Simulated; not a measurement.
**The substitutional impurity Cl_O in HfO2 (P2_1/c) at charge 0**

One charge state (0) of a substitutional impurity in HfO2 (P2_1/c), run in a cell of 96 host atoms with 1 O taken out and 1 Cl put in.

Calculated with an electronic-structure code; plane-wave PAW DFT, r2SCAN; relaxation and single points of a defect supercell.

### 1. The structure

The cell holds 96 atoms: 32 Hf, 63 O and 1 Cl. Its edges and angles: a = 10.229 Å, b = 10.363 Å, c = 10.593 Å, α = 90.0°, β = 99.5°, γ = 90.0°. It derives from HfO2 (space group P2_1/c). Nearest the centre at fractional (0.724, 0.371, 0.489): Cl53 at 0.00 Å, Hf49 at 2.14 Å, Hf50 at 2.16 Å, Hf88 at 2.24 Å, Hf63 at 2.25 Å, O70 at 2.53 Å, O67 at 2.57 Å, O68 at 2.65 Å.

Screening for the image-charge correction: ε∞ = principal values (4.68, 5.06, 5.10), ε0 = principal values (15.30, 19.46, 21.76), computed on the host (DFPT, PBEsol, on the r2SCAN cell), and a cell off the functional's own equilibrium shifts the ionic part.

The cell's shortest repeat is 10.2 Å.

Spin is on, and the cell's moment is fixed at 1 μB.

### 2. Relaxing the atoms, r2SCAN

Each atom starts 0.05 Å or so off its site in a random direction. Forces are taken at one point at (¼, ¼, ¼). The electron count is odd, so at least one spin is unpaired; this run locks the moment at 1 μB.

q0_M1.relax/input.yaml reads:

```yaml
crystal:
  lattice:
    - [5.11472524, 0.0, 0.00439096]
    - [0.0, 5.18131434, 0.0]
    - [-0.8752188, 0.0, 5.22383757]
  atoms:
    - { symbol: Hf, position: [0.27617734, 0.45817284, 0.70826142] }
    - { symbol: Hf, position: [0.72382266, 0.95817284, 0.79173858] }
    - { symbol: Hf, position: [0.72382266, 0.54182716, 0.29173858] }
    - { symbol: Hf, position: [0.27617734, 0.04182716, 0.20826142] }
    - { symbol: O, position: [0.44799697, 0.74237157, 0.97842192] }
    - { symbol: O, position: [0.55200303, 0.24237157, 0.52157808] }
    - { symbol: O, position: [0.55200303, 0.25762843, 0.02157808] }
    - { symbol: O, position: [0.44799697, 0.75762843, 0.47842192] }
    - { symbol: O, position: [0.06994267, 0.33347536, 0.34426322] }
    - { symbol: O, position: [0.93005733, 0.83347536, 0.15573678] }
    - { symbol: O, position: [0.93005733, 0.66652464, 0.65573678] }
    - { symbol: O, position: [0.06994267, 0.16652464, 0.84426322] }
  supercell: [2, 2, 2]
  defects: [{ substitution: { at: 52, symbol: Cl } }]
basis:
  ecutwfc: 500
  xc_grid: 2
hamiltonian:
  xc: r2scan
  pseudopotentials: { kind: paw, paw: { folder: soft_1 } }
kpoints:
  mp_grid: { grid: [1, 1, 1], shift: [0.25, 0.25, 0.25] }
magnetization:
  spin_polarized: true
  initial_magnetization: 1
  spin_locking: { lock_magnetization: hard }
scf:
  occupations: { method: fixed }
  max_iter: 80
output:
  forces: true
  charged_corrections:
    epsilon: [[5.04, 0.0, 0.14], [0.0, 5.06, 0.0], [0.14, 0.0, 4.74]]
    static_epsilon: [[21.35, 0.0, 1.58], [0.0, 19.46, 0.0], [1.58, 0.0, 15.71]]
relax:
  f_tol: 0.02
  max_steps: 80
  random_displacement: { amplitude: 0.05, seed: 3376 }
checkpoint:
  write: "../q0_M1.relax.run"
  compress: false
  write_wavefunctions: true
  write_every: 100000
```

The run is started by

```bash
dft run input.yaml --threads 32 --pin off --max-ram 56524MiB --backend cuda --events-out ev --progress --plain --runs-dir out --max-vram 78GiB
```

Numbers of over 12 decimals in the logs are rounded to 6 here.

Log:

```text
[... repeated set-up lines and file paths are left out, and long positions are rounded to six places ...]
Warning: This run holds its total moment fixed (magnetization.spin_locking.lock_magnetization: hard) and mixes its density by anderson or broyden (scf.mixing.algorithm, typed or taken by auto). [...]
Engine: dft, aarch64-unknown-linux-gnu
Pseudopotentials: kind: paw
Pseudopotential: Hf, paw, valence charge 26, recommended cutoff 500 eV (meta_gga), soft_1/Hf.paw
Pseudopotential: O, paw, valence charge 6, recommended cutoff 500 eV (meta_gga), soft_1/O.paw
Pseudopotential: Cl, paw, valence charge 7, recommended cutoff 500 eV (meta_gga), soft_1/Cl.paw
Functional definition: r2SCAN
  parameter k0 = 0.174
  parameter k1 = 0.065
  parameter a1 = 4.9479
  exchange = r2scan_x(k0 = k0, k1 = k1, a1 = a1)
  correlation = r2scan_c
[...]
Crystal: 96 atoms, lattice volume = 1107.655 Å³
Basis set: ecut = 500 eV, 28081 PW (Γ), exchange–correlation on 150×160×160 points (8 copies of the dense FFT grid, shifted against one another)
Bands: 731, of which v1, the nominal top of the filled ones, is band 609 counted from 1 (608 counted from 0)
Symmetry: 1 space group operations
k-points: 1
Non-local potential: Hf, projectors of the file, l = 0: 3, l = 1: 2, l = 2: 2, l = 3: 3
Non-local potential: O, projectors of the file, l = 0: 2, l = 1: 2, l = 2: 1
Non-local potential: Cl, projectors of the file, l = 0: 2, l = 1: 2, l = 2: 1
PAW form: soft (Blöchl's): semilocal exchange-correlation on the pseudo side does not see the compensation charge
PAW frozen core: Hf, regenerated for the run's functional (the file was generated under x = pbe(κ = 0.804, μ = 0.219515), c = pbe(β = 0.066725))
PAW frozen core: O, regenerated for the run's functional (the file was generated under x = pbe(κ = 0.804, μ = 0.219515), c = pbe(β = 0.066725))
PAW frozen core: Cl, regenerated for the run's functional (the file was generated under x = pbe(κ = 0.804, μ = 0.219515), c = pbe(β = 0.066725))
PAW one-centre angular grid: Hf, 974 points (default); XC on 224 Gauss nodes
PAW one-centre angular grid: O, 302 points (default); XC on 160 Gauss nodes
PAW one-centre angular grid: Cl, 302 points (default); XC on 160 Gauss nodes
Initial density: superposition of atomic densities (chi_scale 0.1, normalization cell, long waves kept (reshape's long-wave potential 0.08 eV rms))
Starting moments: Σ|m| = 1 μB on 96 of 96 sites
Initial wavefunctions: pseudopotential atomic-orbital guess
[...]
Functional: x = r2scan, c = r2scan; τ floored in thin density (d = 2e-4 eV/Å³)
SCF iter   1: F=—  HF=-540585.890965 eV  |F-HF|=—  |Δ(HF+E_count)|=         —  Δρ=4.53e-2 (↑4.47e-2 ↓4.53e-2)  dr2=7.22e1  dr2_τ=1.33e0  dr2_m=4.61e-2  M=1.000 μB ∫|m|=1.042 μB  β_m=1.20  ethr=3.10e-3  ⟨swp⟩=5.0  Hψ=4298  notcnv=0  defer=234
preconditioner: auto → Resta (q_TF=auto, 2.771 Å⁻¹)  ε∞=4.6  [insulator: Δε(μ)=0.139 eV  Ē_g=20.056 eV  n_scr=414 (ndim 8)  ℏωp=37.9 eV  f_vac=0.008  ε∞_Penn≈4.6]
spin=Collinear: Resta preconditioning applied to the charge; magnetization (m = ρ↑ − ρ↓) channel mixes plain (no charge-response kernel on spin).
SCF iter   2: F=—  HF=-540578.256049 eV  |F-HF|=—  |Δ(HF+E_count)|=    7.63e0  Δρ=3.10e-2 (↑3.10e-2 ↓3.10e-2)  dr2=3.53e1  dr2_τ=4.46e-1  dr2_m=1.53e-3  M=1.000 μB ∫|m|=1.094 μB  β_m=1.20  ethr=3.10e-3  ⟨swp⟩=3.0  Hψ=2473  notcnv=0  defer=233  κ⁻¹=1.0e0(r=1)
[...]
SCF 1 converged in 15 iterations: F = -540574.844472 eV  dr2 = 2.38e-6
[...]
SCF 2 converged in 10 iterations: F = -540578.539452 eV  dr2 = 2.10e-5
[...]
SCF 3 converged in 9 iterations: F = -540579.465613 eV  dr2 = 5.12e-5
[...]
SCF 4 converged in 8 iterations: F = -540579.539514 eV  dr2 = 2.26e-5
[...]
SCF 5 converged in 8 iterations: F = -540579.525457 eV  dr2 = 7.83e-6
[...]
SCF 6 converged in 13 iterations: F = -540579.569210 eV  dr2 = 1.31e-8
[...]
SCF 7 converged in 10 iterations: F = -540579.571209 eV  dr2 = 8.06e-8
[...]
SCF 8 converged in 8 iterations: F = -540579.571310 eV  dr2 = 6.23e-8
[...]
SCF 9 converged in 2 iterations: F = -540579.571310 eV  dr2 = 3.62e-8
[...]
- { symbol: Hf, position: [0.355514, 0.775809, 0.646289] }
    - { symbol: Hf, position: [0.137776, 0.520568, 0.604460] }
    - { symbol: O, position: [0.224325, 0.870905, 0.989759] }
    - { symbol: O, position: [0.274991, 0.622215, 0.761094] }
    - { symbol: O, position: [0.274209, 0.631725, 0.512176] }
    - { symbol: O, position: [0.220996, 0.881065, 0.739639] }
    - { symbol: O, position: [0.033986, 0.666522, 0.671918] }
    - { symbol: O, position: [0.462049, 0.920367, 0.579428] }
    - { symbol: O, position: [0.460601, 0.833709, 0.831420] }
    - { symbol: O, position: [0.035016, 0.583850, 0.921850] }
    - { symbol: Hf, position: [0.628914, 0.209581, 0.332152] }
    - { symbol: Hf, position: [0.870093, 0.479059, 0.391239] }
    - { symbol: Hf, position: [0.863493, 0.270301, 0.142146] }
    - { symbol: Hf, position: [0.640687, 0.015977, 0.097880] }
    - { symbol: Cl, position: [0.693885, 0.368014, 0.490173] }
    - { symbol: O, position: [0.777831, 0.115568, 0.251583] }
    - { symbol: O, position: [0.776955, 0.129198, 0.005827] }
    - { symbol: O, position: [0.725831, 0.375722, 0.234649] }
    - { symbol: O, position: [0.529951, 0.163109, 0.158539] }
    - { symbol: O, position: [0.964893, 0.418407, 0.076610] }
    - { symbol: O, position: [0.968813, 0.332822, 0.322570] }
    - { symbol: O, position: [0.534770, 0.075717, 0.417385] }
    - { symbol: Hf, position: [0.637759, 0.230972, 0.852568] }
    - { symbol: Hf, position: [0.860900, 0.481028, 0.896866] }
    - { symbol: Hf, position: [0.870241, 0.265147, 0.654437] }
    - { symbol: Hf, position: [0.638318, 0.021885, 0.602954] }
    - { symbol: O, position: [0.724057, 0.371379, 0.988705] }
    - { symbol: O, position: [0.777121, 0.122982, 0.759433] }
    - { symbol: O, position: [0.777568, 0.122726, 0.508582] }
    - { symbol: O, position: [0.725887, 0.385248, 0.743889] }
    - { symbol: O, position: [0.537176, 0.172595, 0.667718] }
    - { symbol: O, position: [0.960598, 0.417130, 0.576163] }
    - { symbol: O, position: [0.967425, 0.332498, 0.830563] }
    - { symbol: O, position: [0.537087, 0.079745, 0.916290] }
    - { symbol: Hf, position: [0.638734, 0.727483, 0.356328] }
    - { symbol: Hf, position: [0.862365, 0.978294, 0.396025] }
    - { symbol: Hf, position: [0.863229, 0.770032, 0.148115] }
    - { symbol: Hf, position: [0.639187, 0.519038, 0.105754] }
    - { symbol: O, position: [0.724093, 0.870193, 0.489857] }
    - { symbol: O, position: [0.777906, 0.620752, 0.262226] }
    - { symbol: O, position: [0.775919, 0.629191, 0.013478] }
    - { symbol: O, position: [0.723922, 0.876605, 0.239199] }
    - { symbol: O, position: [0.535343, 0.664296, 0.174274] }
    - { symbol: O, position: [0.964765, 0.917029, 0.077969] }
    - { symbol: O, position: [0.965816, 0.831093, 0.329494] }
    - { symbol: O, position: [0.531044, 0.589081, 0.429924] }
    - { symbol: Hf, position: [0.636103, 0.734542, 0.859938] }
    - { symbol: Hf, position: [0.863710, 0.980329, 0.894923] }
    - { symbol: Hf, position: [0.862128, 0.772669, 0.646190] }
    - { symbol: Hf, position: [0.629718, 0.539370, 0.619595] }
    - { symbol: O, position: [0.725907, 0.872043, 0.990141] }
    - { symbol: O, position: [0.773017, 0.628767, 0.766819] }
    - { symbol: O, position: [0.773113, 0.629397, 0.516533] }
    - { symbol: O, position: [0.723539, 0.882396, 0.740415] }
    - { symbol: O, position: [0.530602, 0.680678, 0.677825] }
    - { symbol: O, position: [0.966091, 0.917312, 0.577942] }
    - { symbol: O, position: [0.965334, 0.833413, 0.828179] }
    - { symbol: O, position: [0.536270, 0.582491, 0.920932] }
```

It took 20 s on 1 × NVIDIA GB200 with 32 threads of Arm Neoverse V2, shared host; peak memory 4.2 GiB; 63 s of CPU time.

The steps of the relaxation:

```csv
step,energy less that of the first step (eV),largest force component (eV/Å)
1,0.0000,5.9369
2,-3.6950,1.2063
3,-4.6211,0.9225
4,-4.6950,0.4843
5,-4.6810,0.4854
6,-4.7247,0.0557
7,-4.7267,0.0203
8,-4.7268,0.0182
```

Relaxation step 5 was tried and not accepted.

The atoms that moved most (Å, from the sites as typed, ahead of the random displacement, the mean shift of all atoms taken out):

```csv
atom,dx,dy,dz,length
Hf49,-0.052,-0.205,-0.227,0.310
Cl53,-0.306,-0.035,0.012,0.308
Hf88,-0.109,0.189,0.164,0.273
O22,-0.086,0.110,0.093,0.168
O93,-0.051,0.142,0.062,0.163
O57,-0.024,-0.040,-0.140,0.147
Hf63,0.074,-0.062,0.092,0.134
O54,0.039,-0.061,-0.094,0.118
```

The largest force component ends at 0.0182 eV/Å, within the tolerance of 0.02 eV/Å. The energy fell by 4.73 eV, counted from the randomly displaced start.

Neighbours of Cl53 at the end:

```csv
atom,distance (Å)
Hf49,2.361
Hf88,2.400
Hf50,2.509
Hf63,2.527
O68,2.660
O67,2.679
O11,2.736
O70,2.778
O56,2.780
O91,2.828
```

### 3. Single point

The relaxed structure is kept and the sampling changed to a 2×2×2 shifted mesh. This run also reports how far each state near the gap is spread, and the spin density at the nuclei.

The sampling is now a 2×2×2 shifted mesh.

q0_M1.point/input.yaml reads:

```yaml
crystal:
  checkpoint: "../q0_M1.relax.run"
  host: checkpoint
basis:
  ecutwfc: 500
  xc_grid: 2
hamiltonian:
  xc: r2scan
  pseudopotentials: { kind: paw, paw: { folder: soft_1 } }
kpoints:
  mp_grid: { grid: [2, 2, 2], shift: [0.5, 0.5, 0.5] }
magnetization:
  spin_polarized: true
  initial_magnetization: 1
  spin_locking: { lock_magnetization: hard }
scf:
  occupations: { method: fermi_dirac, width: 0.01 }
  max_iter: 80
output:
  forces: true
  eigenvalues: true
  charged_corrections:
    epsilon: [[5.04, 0.0, 0.14], [0.0, 5.06, 0.0], [0.14, 0.0, 4.74]]
    static_epsilon: [[21.35, 0.0, 1.58], [0.0, 19.46, 0.0], [1.58, 0.0, 15.71]]
    defect_position: [0.723998, 0.371186, 0.489211]
  eigenstates: { localisation: true }
  populations: true
  efg: {}
  band_densities: [{ bands: [v1, v1] }, { bands: [c1, c1] }]
  write_density: true
  write_potential: true
  volumetric_format: npy
checkpoint:
  read: "../q0_M1.relax.run"
  write: "../q0_M1.point.run"
  compress: false
  write_wavefunctions: false
  write_every: 100000
```

Log:

```text
[...]
crystal.checkpoint: the structure is that of <dir>, a `relax` run, at its step 8: its result, under r2scan at a charge of 0 e; 96 atoms read, 0 with a starting moment; crystal.structure_sha256 for thi [...]
Hf: output.efg is read without spin–orbit coupling, which moves field gradients at and beside such atoms by some per cent and up to a factor of two; PAW files take it under magnetization.noncollinear  [...]
[...]
Crystal: 96 atoms, lattice volume = 1107.655 Å³
Basis set: ecut = 500 eV, 28081 PW (Γ), exchange–correlation on 150×160×160 points (8 copies of the dense FFT grid, shifted against one another)
Bands: 731, of which v1, the nominal top of the filled ones, is band 609 counted from 1 (608 counted from 0)
[...]
k-points: 4 of 8 (time reversal used)
[...]
SCF 1 converged in 10 iterations: F = -540579.567696 eV  dr2 = 5.53e-8
[...]
SCF converged after 10 iterations
[...]
--- Löwdin populations: 96 sites ---
[...]
spilling = 0.002731 (of n_electrons = 1217.000000)
--- Band densities, each state counted as filled ---
[...]
```

Run time: 18 s. Hardware: 1 × NVIDIA GB200 with 32 threads; peak memory 5.2 GiB.

Under r2SCAN at a 2×2×2 shifted mesh the largest force component on this structure is 0.05 eV/Å.

States next to the filling edge at the first k-point, on the run's own zero (eigenstates.tsv). The participation number counts the atoms that a state is spread over, of 96; bands count from 0.

```csv
spin,band,energy (eV),occupation,participation,largest share on,share
down,602,12.243,1.00,48.0,O35,0.04
down,603,12.277,1.00,46.4,O45,0.05
down,604,12.363,1.00,50.9,O59,0.04
down,605,12.386,1.00,36.3,O72,0.05
down,606,12.544,1.00,36.2,O35,0.05
down,607,12.581,1.00,39.0,O35,0.04
down,608,17.435,0.00,52.2,Hf50,0.06
down,609,17.522,0.00,64.2,Hf62,0.03
down,610,17.613,0.00,48.4,Hf49,0.08
down,611,17.770,0.00,53.3,Hf63,0.05
down,612,17.820,0.00,59.0,Hf63,0.04
up,603,12.273,1.00,46.0,O45,0.06
up,604,12.359,1.00,51.7,O84,0.04
up,605,12.384,1.00,36.4,O72,0.05
up,606,12.543,1.00,36.3,O35,0.05
up,607,12.579,1.00,39.1,O35,0.04
up,608,17.233,1.00,21.1,Hf50,0.13
up,609,17.491,0.00,58.7,Hf88,0.04
up,610,17.536,0.00,41.9,Hf49,0.09
up,611,17.699,0.00,55.6,Hf63,0.05
up,612,17.784,0.00,60.0,Hf50,0.04
up,613,17.810,0.00,57.9,Hf87,0.04
```

Under r2SCAN at the first k-point of a 2×2×2 shifted mesh, the highest filled state is spin up, spread over 21 of 96 atoms, and the lowest empty one, 0.20 eV above it, is spin down, spread over 52 of 96 atoms.

The largest moments in the atoms' spheres: Hf50 0.06, Hf49 0.05, Hf88 0.02, Hf63 0.02, Cl53 0.02, Hf2 0.01 μB.

Isotropic hyperfine couplings from the contact spin densities (Fermi contact term with core polarisation, no dipolar part), the largest:

```csv
atom,isotope,distance from the centre (Å),contact spin density (e/Å³),A (MHz)
Hf50,177Hf,2.25,-1.19,-32.0
Hf49,177Hf,2.45,-1.13,-30.4
Hf64,177Hf,3.96,0.497,13.4
Hf51,177Hf,4.29,0.451,12.1
Cl53,35Cl,0.31,-0.183,-11.9
Hf63,177Hf,2.38,-0.400,-10.7
Hf88,177Hf,2.51,0.326,8.8
O91,17O,2.73,0.0829,-7.4
Hf52,177Hf,5.50,-0.236,-6.3
Hf1,177Hf,4.94,-0.187,-5.0
```

From the caveats of place-levels on the r2SCAN run of this state at a 2×2×2 shifted mesh, each cut to its opening words:

- charge 0 (1 μB): its displacements don't fall off away from the defect: farther atoms stand 0.024 Å off the host's places
- charge 0 (1 μB): flagged: stability check not made

### 4. Outcome

- charge: 0
- total moment: 1.00 μB, locked in the input
- energy gained in the first finished relaxation of this state as set up: 4.73 eV, from the randomly displaced start
- largest displacement from the ideal sites: 0.31 Å
- neighbours of Cl53: Hf 2.36, Hf 2.40, Hf 2.51, Hf 2.53, O 2.66, O 2.68, O 2.74 Å
- move of Cl53 off its site: 0.31 Å
- highest filled state at the first k-point: spin up, spread over 21 of 96 atoms
- lowest empty state at the first k-point: 0.20 eV above it, spin down, spread over 52 of 96 atoms

What this shows: At charge 0 the cell relaxes by 4.73 eV from its start (a figure that depends in part on that start) in its first finished relaxation; after the last one (r2SCAN) atoms stand up to 0.31 Å from the ideal sites; at the first k-point the highest filled state is spread over 21 of 96 atoms and the lowest empty one lies 0.20 eV above it. place-levels (r2SCAN) holds charge 0 at 1 μB, and puts (+1/0) at 4.55 eV above the valence top, with a gap of 4.60 eV. The energy fell by 4.727 eV from the randomly displaced start; against the sites as typed, Hf49 ends farthest off, by 0.31 Å, once the mean shift is taken out. Under r2SCAN the spin or a carrier reads as spread out; as far as it is, those hyperfine couplings shrink as the cell grows and aren't those of a centre alone. What this leaves open: r2SCAN makes the gap too small and tends to spread out bound carriers; spin–orbit coupling, which can matter with heavy atoms, is left out.

[Logs are printed without paths, hosts, clocks, repeated set-up lines and the standing remarks that a program may print on its own settings, such as how far it seeks lower states.]

[Hosts, paths, dates, database ids (printed as entryN), source tags and the programs' standing remarks are cut or masked in the printed files.]

[A defect's name tells the site on which it was built; relaxed atoms can leave that site.]

[For some hosts the program warned that the k-mesh of the response run may be too coarse for force constants and the static dielectric constant; such warnings are not shown here.]
